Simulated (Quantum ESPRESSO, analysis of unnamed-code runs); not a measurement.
## Vibrations at H_O in VInO4 (Cmcm) from displaced atoms (Quantum ESPRESSO)

Aim: the highest vibrational modes at H_O in VInO4 (Cmcm), charge 0, from forces under small displacements. Model: a cell of 48 host atoms with 1 O taken out and 1 H put in.

Main program and level: Quantum ESPRESSO 7.5; Quantum ESPRESSO plane-wave DFT, PBEsol, GBRV 1.5 PBEsol potentials; relaxation and finite-displacement force constants of a defect supercell.

## (1) The structure

The cell holds 48 atoms: 8 V, 8 In, 31 O and 1 H. Cell: a = 10.784 Å, b = 8.760 Å, c = 10.261 Å, α = 68.6°, β = 49.1°, γ = 62.3°. It derives from VInO4. Nearest the centre at fractional (0.354, 0.602, 0.398): H29 at 0.02 Å, V5 at 1.66 Å, In16 at 2.14 Å, O18 at 2.72 Å, O45 at 2.78 Å, O34 at 2.79 Å, O22 at 2.92 Å, O23 at 2.93 Å.

The host's cell was relaxed beforehand at this level; the supercell's shortest repeat is 8.8 Å, and it is sampled at the zone centre.

## (2) Relaxation

Harmonic modes want a structure without forces; the start is slightly displaced and has no symmetry.

File pw.in:

```
&CONTROL
  calculation = 'relax'
  prefix = 'pwscf'
  outdir = './tmp'
  pseudo_dir = './pseudo'
  tprnfor = .true.
  disk_io = 'low'
  nstep = 90
  forc_conv_thr = 0.00047
  etot_conv_thr = 0.0001
/
&SYSTEM
  ibrav = 0
  A = 10.78382061
  nat = 48
  ntyp = 4
  ecutwfc = 45
  ecutrho = 360
  nbnd = 206
  occupations = 'smearing'
  smearing = 'fd'
  degauss = 0.00073499
  nspin = 2
  starting_magnetization(1) = 0.0385
  starting_magnetization(2) = 0.0385
  starting_magnetization(3) = 0.0833
  starting_magnetization(4) = 0.5
  tot_magnetization = 1
  nosym = .true.
/
&ELECTRONS
  conv_thr = 5d-08
  electron_maxstep = 100
  mixing_beta = 0.3
/
&IONS
  ion_dynamics = 'bfgs'
/
ATOMIC_SPECIES
V     50.9415 v_pbesol_v1.4.uspp.F.UPF
In   114.8180 in_pbesol_v1.4.uspp.F.UPF
O     15.9990 o_pbesol_v1.2.uspp.F.UPF
H      1.0080 h_pbesol_v1.4.uspp.F.UPF
CELL_PARAMETERS alat
   0.0000000000    0.7891408834    0.6142122314
   0.5315863261    0.0000000000    0.6142122314
   0.5315863261    0.7891408834    0.0000000000
ATOMIC_POSITIONS alat
V      0.5321703844    0.2839732776    0.7686240637
V      0.7990919981    0.6789608101    0.7694305196
V      0.2649857549    0.6791939971    0.7684899494
V      0.5308813913    1.0733574025    0.7669516665
V      0.5330389105    0.5054893995    0.4600606337
V      0.7969596225    0.9003255012    0.4601831204
V      0.2647553019    0.8996459777    0.4599324555
V      0.5321905605    1.2938366945    0.4606889197
In     0.2653681955    0.3943761610    0.3084028715
In     0.5309465338    0.7889478349    0.3039329463
In     0.5318326842    0.7893161756    0.9221633278
In     0.7972292130    1.1849304033    0.9207367273
In     0.0001270377    0.0009855447   -0.0010459823
In     0.2650910999    0.3921876734   -0.0001733587
In     0.2648025452    0.3954901394    0.6144520070
In     0.5312817561    0.7903007056    0.6138371059
O      0.2637801631    0.1991705241    0.3374358715
O      0.5333658455    0.5924670166    0.3343374332
O      0.5318561494    0.5922829454    0.9513287166
O      0.7981379186    0.9888621802    0.9484563428
O      0.5300843321    0.1938326279    0.6425213925
O      0.7975127925    0.5913793254    0.6399037813
O      0.2660122841    0.5903215592    0.6422963877
O      0.5301513587    0.9850918812    0.6412174443
O      0.2670755599    0.5896796041    0.2813705880
O      0.5304595420    0.9849183988    0.2801412524
O      0.5312569397    0.9871711008    0.8949318994
O      0.7988864491    1.3810416963    0.8918196644
H      0.5317043570    0.5951842728    0.5857700378
O      0.7995660212    0.9868190541    0.5865292508
O      0.2639096044    0.9892434170    0.5872719477
O      0.5294126058    1.3845720504    0.5863456293
O      0.4016731929    0.0188007781    0.4603044007
O      0.6681078406    0.4135014554    0.4614266996
O      0.1350873367    0.4122239524    0.4602517058
O      0.4026114460    0.8065311485    0.4590778817
O      0.6615722647    0.7701274418    0.7659743050
O      0.9260186461    1.1629577356    0.7683417326
O      0.3961367395    1.1658234289    0.7674324502
O      0.6614993836    1.5584375327    0.7676940066
O      0.1369952369    0.3763105942    0.1527122463
O      0.4025156261    0.7674867893    0.1541424963
O      0.4030551663    0.7703364422    0.7685358053
O      0.6712965620    1.1633473568    0.7666745934
O      0.3949089215    0.4143195325    0.4618894102
O      0.6592692645    0.8083885373    0.4601974508
O      0.6612014111    0.8095953846    1.0761029482
O      0.9253408014    1.2037003009    1.0753553859
K_POINTS gamma
```

Command:

```
$ OMP_NUM_THREADS=1 mpirun -n 4 pw.x -in pw.in > pw.out
```

The log of the run:

```text
[shortened: banners, details of potentials and solvers, and blank lines are left out]
     gamma-point specific algorithms are used
     one sub-group per band group will be used
     scalapack distributed-memory algorithm (size of sub-group:  2*  2 procs)
     bravais-lattice index     =            0
     lattice parameter (alat)  =      20.3785  a.u.
     unit-cell volume          =    4361.0530 (a.u.)^3
     number of atoms/cell      =           48
     number of atomic types    =            4
     number of electrons       =       395.00 (up: 198.00, down: 197.00)
     number of Kohn-Sham states=          206
     kinetic-energy cutoff     =      45.0000  Ry
     charge density cutoff     =     360.0000  Ry
     scf convergence threshold =      5.0E-08
     mixing beta               =       0.3000
     number of iterations used =            8  plain     mixing
     energy convergence thresh.=      1.0E-04
     force convergence thresh. =      4.7E-04
     Exchange-correlation= SLA  PW   PSX  PSC
                           (   1   4  10   8   0   0   0)
     nstep                     =           90
     crystal axes: (cart. coord. in units of alat)
               a(1) = (   0.000000   0.789141   0.614212 )
               a(2) = (   0.531586   0.000000   0.614212 )
               a(3) = (   0.531586   0.789141   0.000000 )
     PseudoPot. # 1 for V  read from file:
     v_pbesol_v1.4.uspp.F.UPF
     Pseudo is Ultrasoft + core correction, Zval = 13.0
[...]
PseudoPot. # 2 for In read from file:
     in_pbesol_v1.4.uspp.F.UPF
     Pseudo is Ultrasoft + core correction, Zval = 13.0
[...]
PseudoPot. # 3 for O  read from file:
     o_pbesol_v1.2.uspp.F.UPF
     Pseudo is Ultrasoft + core correction, Zval =  6.0
[...]
PseudoPot. # 4 for H  read from file:
     h_pbesol_v1.4.uspp.F.UPF
     Pseudo is Ultrasoft, Zval =  1.0
     atomic species   valence    mass     pseudopotential
     V                13.00    50.94150     V ( 1.00)
     In               13.00   114.81800     In( 1.00)
     O                 6.00    15.99900     O ( 1.00)
     H                 1.00     1.00800     H ( 1.00)
     Starting magnetic structure
     atomic species   magnetization
     V               0.038
     In              0.038
     O               0.083
     H               0.500
     No symmetry found
     site n.     atom                  positions (alat units)
         1        V      tau(   1) = (   0.5321704   0.2839733   0.7686241  )
         2        V      tau(   2) = (   0.7990920   0.6789608   0.7694305  )
         3        V      tau(   3) = (   0.2649858   0.6791940   0.7684899  )
         4        V      tau(   4) = (   0.5308814   1.0733574   0.7669517  )
[...]
number of k points=     1  Fermi-Dirac smearing, width (Ry)=  0.0007
                       cart. coord. in units 2pi/alat
        k(    1) = (   0.0000000   0.0000000   0.0000000), wk =   1.0000000
     Dense  grid:   251534 G-vectors     FFT dimensions: ( 125, 100, 120)
     Smooth grid:    88972 G-vectors     FFT dimensions: (  90,  72,  90)
     Check: negative core charge=   -0.000002
     Generating pointlists ...
     new r_m :   0.0623 (alat units)  1.2696 (a.u.) for type    1
     new r_m :   0.0800 (alat units)  1.6303 (a.u.) for type    2
     new r_m :   0.0623 (alat units)  1.2696 (a.u.) for type    3
     new r_m :   0.0637 (alat units)  1.2982 (a.u.) for type    4
     starting charge     382.9908, renormalised to     395.0000
     Self-consistent Calculation
     iteration #  1     ecut=    45.00 Ry     beta= 0.30
     total energy              =   -3220.61538699 Ry
     estimated scf accuracy    <      31.41940197 Ry
     total magnetization       =     1.00 Bohr mag/cell
     absolute magnetization    =     2.42 Bohr mag/cell
     iteration #  2     ecut=    45.00 Ry     beta= 0.30
     total energy              =   -3223.85567302 Ry
     estimated scf accuracy    <      23.06972684 Ry
     total magnetization       =     1.00 Bohr mag/cell
[...]
[... 251 further cycles ...]
     iteration # 10     ecut=    45.00 Ry     beta= 0.30
     total energy              =   -3228.11221545 Ry
     estimated scf accuracy    <          5.5E-10 Ry
     total magnetization       =     1.00 Bohr mag/cell
     absolute magnetization    =     1.21 Bohr mag/cell
     iteration # 11     ecut=    45.00 Ry     beta= 0.30
     Magnetic moment per site  (integrated on atomic sphere of radius R)
     atom   1 (R=0.062)  charge=  8.5090  magn=  0.0073
     atom   2 (R=0.062)  charge=  8.5098  magn=  0.0072
     atom   3 (R=0.062)  charge=  8.5096  magn=  0.0072
     atom   4 (R=0.062)  charge=  8.5083  magn=  0.0030
[...]
End of self-consistent calculation
 ------ SPIN UP ------------
          k = 0.0000 0.0000 0.0000 ( 11114 PWs)   bands (ev):
   -58.0341 -58.0226 -58.0212 -58.0193 -58.0075 -58.0071 -57.9646 -57.6106
   -32.2472 -32.2342 -32.2325 -32.2314 -32.2240 -32.2236 -32.1707 -32.1149
   -32.1022 -32.1019 -32.1006 -32.0870 -32.0866 -32.0462 -32.0158 -32.0105
   -32.0091 -32.0039 -31.9931 -31.9930 -31.9558 -31.9518 -31.5491 -31.5111
[...]
------ SPIN DOWN ----------
          k = 0.0000 0.0000 0.0000 ( 11114 PWs)   bands (ev):
   -58.0293 -58.0110 -58.0097 -58.0076 -58.0022 -58.0019 -57.9441 -56.7271
   -32.2449 -32.2213 -32.2207 -32.2203 -32.2194 -32.2179 -32.1490 -32.1094
   -32.0933 -32.0884 -32.0868 -32.0796 -32.0794 -32.0347 -32.0100 -32.0054
   -32.0039 -31.9893 -31.9888 -31.9887 -31.9299 -31.5567 -30.4504 -30.4156
[...]
the spin up/dw Fermi energies are     8.2078    7.0001 ev
!    total energy              =   -3228.11221545 Ry
     estimated scf accuracy    <          3.8E-11 Ry
     smearing contrib. (-TS)   =      -0.00000000 Ry
     internal energy E=F+TS    =   -3228.11221545 Ry
     The total energy is F=E-TS. E is the sum of the following terms:
     one-electron contribution =   -1592.85333392 Ry
     hartree contribution      =    1009.80188428 Ry
     xc contribution           =    -678.15910983 Ry
     ewald contribution        =   -1966.90165597 Ry
     total magnetization       =     1.00 Bohr mag/cell
     absolute magnetization    =     1.21 Bohr mag/cell
     convergence has been achieved in  11 iterations
     Forces acting on atoms (cartesian axes, Ry/au):
     atom    1 type  1   force =     0.00015350   -0.00002996    0.00005048
     atom    2 type  1   force =    -0.00002709    0.00013568    0.00016975
     atom    3 type  1   force =    -0.00004389   -0.00000370    0.00038149
     atom    4 type  1   force =    -0.00006050   -0.00000921   -0.00004701
[...]
Total force =     0.001956     Total SCF correction =     0.000020
     Energy error            =      7.5E-06 Ry
     Gradient error          =      4.9E-04 Ry/Bohr
     number of scf cycles    =  22
     number of bfgs steps    =  21
     energy             old  =   -3228.1122079800 Ry
     energy             new  =   -3228.1122154500 Ry
     CASE: energy            _new < energy            _old
     new trust radius        =       0.0020591833 bohr
     new conv_thr            =       0.0000000005 Ry
ATOMIC_POSITIONS (alat)
V                0.5315320268        0.2865304636        0.7685157926
V                0.7975622597        0.6784514458        0.7665899238
V                0.2655632311        0.6784795027        0.7665870410
V                0.5315828024        1.0705467200        0.7681186405
[...]
Check: negative core charge=   -0.000002
     Generating pointlists ...
     Self-consistent Calculation
     iteration #  1     ecut=    45.00 Ry     beta= 0.30
     total energy              =   -3228.11221993 Ry
     estimated scf accuracy    <       0.00000501 Ry
     total magnetization       =     1.00 Bohr mag/cell
     absolute magnetization    =     1.21 Bohr mag/cell
     iteration #  2     ecut=    45.00 Ry     beta= 0.30
     total energy              =   -3228.11222037 Ry
     estimated scf accuracy    <       0.00000154 Ry
     total magnetization       =     1.00 Bohr mag/cell
[...]
iteration #  7     ecut=    45.00 Ry     beta= 0.30
     total energy              =   -3228.11222049 Ry
     estimated scf accuracy    <          2.1E-09 Ry
     total magnetization       =     1.00 Bohr mag/cell
     absolute magnetization    =     1.21 Bohr mag/cell
     iteration #  8     ecut=    45.00 Ry     beta= 0.30
     Magnetic moment per site  (integrated on atomic sphere of radius R)
     atom   1 (R=0.062)  charge=  8.5090  magn=  0.0073
     atom   2 (R=0.062)  charge=  8.5098  magn=  0.0072
     atom   3 (R=0.062)  charge=  8.5096  magn=  0.0072
     atom   4 (R=0.062)  charge=  8.5083  magn=  0.0030
[...]
End of self-consistent calculation
 ------ SPIN UP ------------
          k = 0.0000 0.0000 0.0000 ( 11114 PWs)   bands (ev):
   -58.0339 -58.0227 -58.0217 -58.0195 -58.0073 -58.0073 -57.9645 -57.6093
   -32.2469 -32.2343 -32.2331 -32.2316 -32.2238 -32.2237 -32.1709 -32.1147
   -32.1024 -32.1022 -32.1011 -32.0868 -32.0867 -32.0462 -32.0157 -32.0107
   -32.0096 -32.0043 -31.9931 -31.9928 -31.9557 -31.9507 -31.5478 -31.5097
[...]
------ SPIN DOWN ----------
          k = 0.0000 0.0000 0.0000 ( 11114 PWs)   bands (ev):
   -58.0291 -58.0112 -58.0102 -58.0078 -58.0021 -58.0020 -57.9440 -56.7259
   -32.2445 -32.2214 -32.2208 -32.2203 -32.2195 -32.2183 -32.1491 -32.1092
   -32.0937 -32.0885 -32.0874 -32.0795 -32.0794 -32.0346 -32.0098 -32.0055
   -32.0045 -31.9897 -31.9888 -31.9885 -31.9298 -31.5556 -30.4494 -30.4144
[...]
the spin up/dw Fermi energies are     8.2086    7.0005 ev
!    total energy              =   -3228.11222049 Ry
     estimated scf accuracy    <          4.6E-10 Ry
     smearing contrib. (-TS)   =      -0.00000000 Ry
     internal energy E=F+TS    =   -3228.11222049 Ry
     The total energy is F=E-TS. E is the sum of the following terms:
     one-electron contribution =   -1592.84425326 Ry
     hartree contribution      =    1009.79754922 Ry
     xc contribution           =    -678.15906278 Ry
     ewald contribution        =   -1966.90645368 Ry
     total magnetization       =     1.00 Bohr mag/cell
     absolute magnetization    =     1.21 Bohr mag/cell
     convergence has been achieved in   8 iterations
     Forces acting on atoms (cartesian axes, Ry/au):
     atom    1 type  1   force =     0.00007529   -0.00008165   -0.00009053
     atom    2 type  1   force =    -0.00007991    0.00022616    0.00024089
     atom    3 type  1   force =     0.00002160    0.00007633    0.00018496
     atom    4 type  1   force =    -0.00002987   -0.00017917   -0.00008624
[...]
Total force =     0.001663     Total SCF correction =     0.000080
     Energy error            =      5.0E-06 Ry
     Gradient error          =      4.2E-04 Ry/Bohr
     bfgs converged in  23 scf cycles and  22 bfgs steps
     (criteria: energy <  1.0E-04 Ry, force <  4.7E-04 Ry/Bohr)
     End of BFGS Geometry Optimization
     Final energy             =   -3228.1122204928 Ry
Begin final coordinates
ATOMIC_POSITIONS (alat)
V                0.5315320268        0.2865304636        0.7685157926
V                0.7975622597        0.6784514458        0.7665899238
V                0.2655632311        0.6784795027        0.7665870410
V                0.5315828024        1.0705467200        0.7681186405
[...]
End final coordinates
   JOB DONE.
```

Elapsed: 29 min, on 4 MPI ranks of Arm Neoverse V2, shared host; peak memory 1.7 GiB.

(Continued in part 2 of 2.)

[Logs are printed without paths, hosts, clocks, repeated set-up lines and the standing remarks that a program may print on its own settings, such as how far it seeks lower states.]

[Hosts, paths, dates, database ids (printed as entryN), source tags and the programs' standing remarks are cut or masked in the printed files.]
